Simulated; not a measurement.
# CeAg: parallel and opposed starts, part 2 of 2

Wanted: the moments of CeAg and the energy of each order that was tried.

Plane-wave spin-polarised DFT; first run at PBE with U = 6 eV on Ce f; each input names its own settings.

So far, largest site moment (μB): step 2 (start 1: ferro +) 1.12.

In doubt: a part-filled 4f shell, where there is one, can sit in one of many states (steps 3, 4, 5, 6), so energies may not be the lowest and differences between runs may mislead; couplings from runs with rigid moments are approximate, which bears on exchange couplings and what follows from them; derivatives with an open 4f shell can jump between states (in some of the runs), which bears on exchange couplings and what follows from them.

## Step 3: Start 2: antiferro q=(1/2,1/2,1/2) +−

Level of this step: PBE with U = 6 eV on Ce f; plane-wave spin-polarised DFT, collinear, default PAW files, self-consistent single point.

Wavevectors q are in fractions of the reciprocal vectors of the first cell as typed.

Now an order with opposed moments, at the same cutoff and smearing.

This order needs a doubled cell of 4 atoms.

Contents of input.yaml:

```yaml
crystal:
  lattice:
    - [7.478, 0.0, 0.0]
    - [3.739, 3.739, 0.0]
    - [3.739, 0.0, 3.811]
  atoms:
    - { symbol: Ce, position: [0.75, 0.5, 0.5], spin: 1.0 }
    - { symbol: Ce, position: [0.25, 0.5, 0.5], spin: -1.0 }
    - { symbol: Ag, position: [0.0, 0.0, 0.0] }
    - { symbol: Ag, position: [0.5, 0.0, 0.0] }
magnetization:
  spin_polarized: true
kpoints:
  mp_grid: { grid: [5, 10, 10] }
hamiltonian:
  xc: pbe
  hubbard: { sites: [{ species: Ce, l: f, u_eff: 6.0 }] }
scf:
  occupations: { method: fermi_dirac, width: 0.15 }
  lower_state_search: "off"
checkpoint:
  write: ground.run
  compress: false
  write_wavefunctions: false
  write_every: 100000
```

Started as:

```
> dft run input.yaml --threads 2 --pin off --max-ram 5120MiB --backend cpu --events-out ev --progress --plain --runs-dir out
```

Numbers of over 12 decimals in the logs are rounded to 6 here.

The log of the run:

```text
[...]
Crystal: 4 atoms, lattice volume = 106.556 Å³
Basis set: ecut = 420 eV, 2093 PW (Γ)
Bands: 39, of which v1, the nominal top of the filled ones, is band 31 counted from 1 (30 counted from 0)
Symmetry: 16 space group operations
[...]
k-points: 63 of 500
[...]
Starting moments: Σ|m| = 2 μB on 2 of 4 sites
Starting magnetic order: antiferromagnet; a translation exchanges its spin sublattices: spin-degenerate at every k-point
[...]
SCF iter   1: F=—  HF=-28339.347511 eV  |F-HF|=—  |Δ(HF+E_count)|=         —  Δρ=1.05e-1 (↑1.05e-1 ↓1.05e-1)  dr2=3.21e1  dr2_m=3.37e-1  M=0.000 μB ∫|m|=0.444 μB  β_m=0.30  ethr=3.10e-3  ⟨swp⟩=7.7  Hψ=12229  notcnv=0
[...]
SCF iter  30: F=-28329.324930 eV  HF=-28329.324930 eV  |F-HF|=1.01e-9  |Δ(HF+E_count)|=   2.90e-8  Δρ=5.67e-7 (↑5.67e-7 ↓5.67e-7)  dr2=1.27e-9  dr2_m=3.44e-11  M=0.000 μB ∫|m|=2.453 μB  ethr=1.61e-10  ⟨swp⟩=13.7  Hψ=15188  notcnv=0
SCF 1, on 39 bands, converged in 30 iterations: F = -28329.324930 eV; the run's SCF on all bands comes behind
[...]
SCF converged after 30 iterations
Magnetization: 0.0000 μB (31.0000 up, 31.0000 down)
Absolute magnetization: 2.4474 μB (∫|ρ↑−ρ↓|, with the PAW one-centre terms)
[...]
Per-site moments (μB) at R_I (Å): [(1.173610, 1.344332), (-1.173610, 1.344332), (5.971749977410798e-16, 1.344332), (-5.9717499774108e-16, 1.344332)]
Free energy (F): -28329.324930 eV
[...]
Internal energy: -28328.683504 eV  (E = F + TS)
E sigma→0 (E₀):  -28329.004217 eV
Entropy (-TS):   -0.641426 eV (-160.357 meV/atom)
Fermi energy:    13.678335 eV
[...]
--- Band table (eV; the first three rows and the last of 126) ---
  k-point 0 ↑: bands = [... 27 lower, 11.9792, 12.0740, 12.0740, 13.5893, 13.5893, 13.9392, 14.0174, 14.7100, ... 4 higher]
  k-point 1 ↑: bands = [... 27 lower, 11.8028, 12.2575, 12.2575, 13.5974, 13.5974, 13.9119, 14.0646, 15.1444, ... 4 higher]
  k-point 2 ↑: bands = [... 27 lower, 11.5142, 12.7632, 12.7632, 13.6321, 13.6321, 13.8382, 14.0555, 16.0967, ... 4 higher]
  k-point 62 ↓: bands = [... 27 lower, 11.2975, 13.1320, 13.4742, 13.5592, 13.7347, 13.7458, 14.4424, 15.2787, ... 4 higher]
Bands: 50, of which v1, the nominal top of the filled ones, is band 31 counted from 1 (30 counted from 0)
[...]
SCF iter   2: F=-28329.324930 eV  HF=-28329.324930 eV  |F-HF|=1.35e-10  |Δ(HF+E_count)|=   1.00e-6  Δρ=5.13e-7 (↑5.13e-7 ↓5.13e-7)  dr2=5.32e-10  dr2_m=7.06e-11  M=0.000 μB ∫|m|=2.453 μB  ethr=2.05e-12  ⟨swp⟩=8.3  Hψ=12253  notcnv=0
SCF 2 converged in 2 iterations: F = -28329.324930 eV  dr2 = 5.32e-10
SCF converged after 32 iterations (30 of them on 39 bands)
Magnetization: 0.0000 μB (31.0000 up, 31.0000 down)
Absolute magnetization: 2.4474 μB (∫|ρ↑−ρ↓|, with the PAW one-centre terms)
[...]
Per-site moments (μB) at R_I (Å): [(1.173603, 1.344332), (-1.173603, 1.344332), (5.825558010343965e-16, 1.344332), (-5.825558010343971e-16, 1.344332)]
Free energy (F): -28329.324930 eV
[...]
Internal energy: -28328.683502 eV  (E = F + TS)
E sigma→0 (E₀):  -28329.004216 eV
Entropy (-TS):   -0.641428 eV (-160.357 meV/atom)
Fermi energy:    13.678338 eV
[...]
--- Band table (eV; the first three rows and the last of 126) ---
  k-point 0 ↑: bands = [... 27 lower, 11.9792, 12.0740, 12.0740, 13.5893, 13.5893, 13.9392, 14.0174, 14.7100, ... 15 higher]
  k-point 1 ↑: bands = [... 27 lower, 11.8028, 12.2575, 12.2575, 13.5974, 13.5974, 13.9119, 14.0646, 15.1444, ... 15 higher]
  k-point 2 ↑: bands = [... 27 lower, 11.5142, 12.7632, 12.7632, 13.6321, 13.6321, 13.8382, 14.0555, 16.0967, ... 15 higher]
  k-point 62 ↓: bands = [... 27 lower, 11.2975, 13.1320, 13.4742, 13.5592, 13.7347, 13.7458, 14.4424, 15.2787, ... 15 higher]
Occupation matrices written to <dir>
```

Elapsed: 39 s, on 2 threads of Arm Neoverse V2, shared host; peak memory 0.81 GiB; 76 s of CPU time.

Site moment by atom:

| atom | site moment (μB) |
| --- | --- |
| Ce1 | 1.17 |
| Ce2 | -1.17 |
| Ag3 | 0.00 |
| Ag4 | 0.00 |

The run ends antiferromagnetic, with moments up to 1.17 μB, 551 meV an atom above the first run in free energy.

## Step 4: Run 3 (antiferro q=(1/2,1/2,0) +−)

The density is converged from the given moments; the state reached depends on that start.

The cell is doubled to 4 atoms to hold this order.

This run holds the same structure in another cell (c 5.339 → 3.811 Å, α 60.3 → 90.0°, β 45.5 → 90.0°).

input.yaml, the sections that differ from step 3:

```yaml
crystal:
  lattice:
    - [7.478, 0.0, 0.0]
    - [3.739, 3.739, 0.0]
    - [0.0, 0.0, 3.811]
  atoms:
    - { symbol: Ce, position: [0.0, 0.5, 0.5], spin: 1.0 }
    - { symbol: Ce, position: [0.5, 0.5, 0.5], spin: -1.0 }
    - { symbol: Ag, position: [0.0, 0.0, 0.0] }
    - { symbol: Ag, position: [0.5, 0.0, 0.0] }
# magnetization, kpoints, hamiltonian, scf, checkpoint: as in step 3
```

The log of the run:

```text
[...]
Crystal: 4 atoms, lattice volume = 106.556 Å³
Basis set: ecut = 420 eV, 2069 PW (Γ)
Bands: 39, of which v1, the nominal top of the filled ones, is band 31 counted from 1 (30 counted from 0)
Symmetry: 16 space group operations
[...]
k-points: 72 of 500
[...]
Starting moments: Σ|m| = 2 μB on 2 of 4 sites
[...]
k-point 1 ↑: bands = [... 27 lower, 11.1982, 13.4670, 13.4670, 13.9105, 14.0392, 14.6086, 14.6086, 15.0372, ... 15 higher]
  k-point 2 ↑: bands = [... 27 lower, 11.3083, 13.3409, 13.3409, 13.8289, 13.8289, 13.8368, 14.0471, 15.7068, ... 15 higher]
  k-point 71 ↓: bands = [... 27 lower, 11.3077, 13.1274, 13.1407, 13.6122, 13.6519, 13.6865, 13.8486, 15.3931, ... 15 higher]
Occupation matrices written to <dir>
[key lines of the parts left out:]
SCF converged after 32 iterations (28 of them on 39 bands)
Magnetization: 0.0000 μB (31.0000 up, 31.0000 down)
Free energy (F): -28329.340423 eV
Fermi energy:    13.675455 eV
```

The job ended after 45 s (2 threads; peak memory 0.85 GiB).

Site moment by atom:

| atom | site moment (μB) |
| --- | --- |
| Ce1 | 1.22 |
| Ce2 | -1.22 |
| Ag3 | 0.00 |
| Ag4 | 0.00 |

The run ends antiferromagnetic, with moments up to 1.22 μB, 547 meV an atom above the first run in free energy.

## Step 5: Start 4: antiferro q=(0,1/2,1/2) +−

The density is converged from the given moments; the state reached depends on that start.

This order needs a doubled cell of 4 atoms.

This run holds the same structure in another cell (a 7.478 → 3.739 Å, b 5.288 → 7.478 Å, c 3.811 → 5.339 Å, α 90.0 → 45.5°, γ 45.0 → 90.0°).

input.yaml, the sections that differ from step 4:

```yaml
crystal:
  lattice:
    - [3.739, 0.0, 0.0]
    - [0.0, 7.478, 0.0]
    - [0.0, 3.739, 3.811]
  atoms:
    - { symbol: Ce, position: [0.5, 0.0, 0.5], spin: 1.0 }
    - { symbol: Ce, position: [0.5, 0.5, 0.5], spin: -1.0 }
    - { symbol: Ag, position: [0.0, 0.0, 0.0] }
    - { symbol: Ag, position: [0.0, 0.5, 0.0] }
kpoints:
  mp_grid: { grid: [10, 5, 10] }
# magnetization, hamiltonian, scf, checkpoint: as in step 4
```

The log of the run:

```text
[...]
Crystal: 4 atoms, lattice volume = 106.556 Å³
Basis set: ecut = 420 eV, 2061 PW (Γ)
Bands: 39, of which v1, the nominal top of the filled ones, is band 31 counted from 1 (30 counted from 0)
Symmetry: 8 space group operations
[...]
k-points: 108 of 500
[...]
Starting moments: Σ|m| = 2 μB on 2 of 4 sites
[...]
k-point 1 ↑: bands = [... 27 lower, 10.6645, 11.0923, 13.7263, 13.8284, 14.1793, 15.0686, 15.1668, 16.0513, ... 15 higher]
  k-point 2 ↑: bands = [... 27 lower, 10.6967, 11.2142, 13.0606, 13.7474, 13.9474, 14.8676, 15.0838, 15.9512, ... 15 higher]
  k-point 107 ↓: bands = [... 27 lower, 11.2669, 11.3880, 13.1276, 13.4545, 13.5490, 14.8023, 15.2566, 15.3341, ... 15 higher]
Occupation matrices written to <dir>
[key lines of the parts left out:]
SCF converged after 26 iterations (23 of them on 39 bands)
Magnetization: 0.0000 μB (31.0000 up, 31.0000 down)
Free energy (F): -28331.529575 eV
Fermi energy:    13.686738 eV
```

Wall time 59 s (2 threads); peak memory 1.1 GiB; 1.9 min of CPU time.

The run ends antiferromagnetic, with moments up to 1.06 μB, 0.171 meV an atom above the first run in free energy.

## Step 6: Order 5, typed as antiferro q=(0,0,1/2) +−

This order needs a doubled cell of 4 atoms.

This run holds the same structure in another cell (b 7.478 → 3.739 Å, c 5.339 → 7.622 Å, α 45.5 → 90.0°).

input.yaml, the sections that differ from step 5:

```yaml
crystal:
  lattice:
    - [3.739, 0.0, 0.0]
    - [0.0, 3.739, 0.0]
    - [0.0, 0.0, 7.622]
  atoms:
    - { symbol: Ce, position: [0.5, 0.5, 0.25], spin: 1.0 }
    - { symbol: Ce, position: [0.5, 0.5, 0.75], spin: -1.0 }
    - { symbol: Ag, position: [0.0, 0.0, 0.0] }
    - { symbol: Ag, position: [0.0, 0.0, 0.5] }
kpoints:
  mp_grid: { grid: [10, 10, 5] }
# magnetization, hamiltonian, scf, checkpoint: as in step 5
```

The log of the run:

```text
[...]
Crystal: 4 atoms, lattice volume = 106.556 Å³
Basis set: ecut = 420 eV, 2057 PW (Γ)
Bands: 39, of which v1, the nominal top of the filled ones, is band 31 counted from 1 (30 counted from 0)
Symmetry: 16 space group operations
[...]
k-points: 63 of 500
[...]
Starting moments: Σ|m| = 2 μB on 2 of 4 sites
[...]
k-point 1 ↑: bands = [... 27 lower, 10.5186, 12.6616, 13.4595, 13.6715, 13.6715, 14.0765, 14.1858, 15.4088, ... 15 higher]
  k-point 2 ↑: bands = [... 27 lower, 9.6469, 13.4820, 13.5703, 13.6542, 13.6542, 14.0914, 14.1713, 15.8909, ... 15 higher]
  k-point 62 ↓: bands = [... 27 lower, 11.5272, 12.7596, 12.7596, 13.3496, 13.3496, 13.7913, 13.7913, 15.6649, ... 15 higher]
Occupation matrices written to <dir>
[key lines of the parts left out:]
SCF converged after 32 iterations (30 of them on 39 bands)
Magnetization: 0.0000 μB (31.0000 up, 31.0000 down)
Free energy (F): -28329.372430 eV
Fermi energy:    13.653299 eV
```

The job ended after 39 s (2 threads; peak memory 0.78 GiB).

The run ends antiferromagnetic, with moments up to 1.27 μB, 539 meV an atom above the first run in free energy.

## Step 7: Ranking

Lowest of the starts tried; no proof of the ground state. Ranking, by row:

| typed order | final state | order kept | energy over the lowest (meV an atom) | energy (meV a magnetic atom) | largest moment (μB) | net moment (μB a cell) | atoms |
| --- | --- | --- | --- | --- | --- | --- | --- |
| ferro + | ferromagnetic | yes | 0 | 0 | 1.119 | 1.32 | 2 |
| antiferro q=(0,1/2,1/2) +- | antiferromagnetic | yes | 0.171 | 0.343 | 1.063 | 0 | 4 |
| antiferro q=(0,0,1/2) +- | antiferromagnetic | yes | 539.5 | 1079 | 1.27 | 0 | 4 |
| antiferro q=(1/2,1/2,0) +- | antiferromagnetic | yes | 547.5 | 1095 | 1.224 | 0 | 4 |
| antiferro q=(1/2,1/2,1/2) +- | antiferromagnetic | yes | 551.3 | 1103 | 1.174 | 0 | 4 |

## Step 8: Check by the couplings

Couplings from a run on the lowest state (rigid moments), the nearest shells, then any above a tenth of the largest J:

| pair | distance (Å) | mean J (meV) | range within the shell (meV) |
| --- | --- | --- | --- |
| Ce–Ce | 3.74 | 1.49 | 0 |
| Ce–Ce | 3.81 | 2.95 | 0 |
| Ce–Ce | 5.29 | 0.106 | 0 |
| Ce–Ce | 5.34 | 0.0326 | 0 |
| Ce–Ce | 6.52 | 0.0422 | 0 |
| Ce–Ce | 7.48 | 0.0160 | 0 |
| Ce–Ce | 7.62 | -0.0133 | 0 |
| Ce–Ce | 8.36 | -0.00367 | 0 |

With E = −Σ J e·e over ordered pairs, summed pair by pair out to 11.82 Å, the orders cost (meV a magnetic atom):

| typed order | self-consistent | from the couplings |
| --- | --- | --- |
| ferro + | 0.0 | 0.0 |
| antiferro q=(0,1/2,1/2) +- | 0.3 | 18.3 |
| antiferro q=(0,0,1/2) +- | 1078.9 | 12.5 |
| antiferro q=(1/2,1/2,0) +- | 1094.9 | 11.9 |
| antiferro q=(1/2,1/2,1/2) +- | 1102.7 | 24.2 |

## Step 9: What came out

| Item | Value |
| --- | --- |
| lowest state found | ferromagnetic (typed ferro +) |
| largest site moment in that state | 1.12 μB |
| net moment a cell in that state | 1.32 μB |
| next state | antiferromagnetic, 0.343 meV a magnetic atom higher |

In words: Of the runs that finished, the ferromagnetic state from the start «ferro +» lies lowest, with moments up to 1.12 μB, 0.34 meV a magnetic atom below the next, an antiferromagnetic state. The two lowest states lie so close that the mesh, the functional or spin–orbit coupling could swap them. The couplings rank the orders otherwise than the self-consistent runs; why was not tested. These are free energies at a smearing of 0.15 eV; extrapolated to zero width the step to the next state is 1.88 meV a magnetic atom.

Caveats: Only free energies at a smearing of 0.15 eV are compared; with states at the Fermi level the differences shift at zero width. Only 5 distinct collinear end states were compared; further patterns, canted and longer-period orders are not in the ranking. The cell is a database entry; whether it is the phase that this substance takes at low temperature was not checked, so the results belong to this structure alone. The program's own search for lower states was off in the run that this rests on. Compounds of Ce, Sm and Yb can be of mixed valence; a U then imposes a local moment that the real crystal need not have. The orders lie much further apart than the couplings allow: they ended in unlike orbital states under U, so the ranking is not one of magnetic orders alone and the state may not be the lowest. Open f shells have many stationary orbital fillings and no spin–orbit coupling acts here, so the state need not be the lowest and spin-only moments miss the orbital part.

[Logs and program files are shortened in this print: banners, set-up blocks, solver, clock and traceback lines can be left out without a mark of their own.]

[Logs are printed without paths, hosts, clocks, repeated set-up lines and the standing remarks that a program may print on its own settings, such as how far it seeks lower states.]

[Hosts, paths, dates, database ids (printed as entryN), source tags and the programs' standing remarks are cut or masked in the printed files.]

[Where a cell is said to come from a database of computed structures, the database is the Materials Project.]
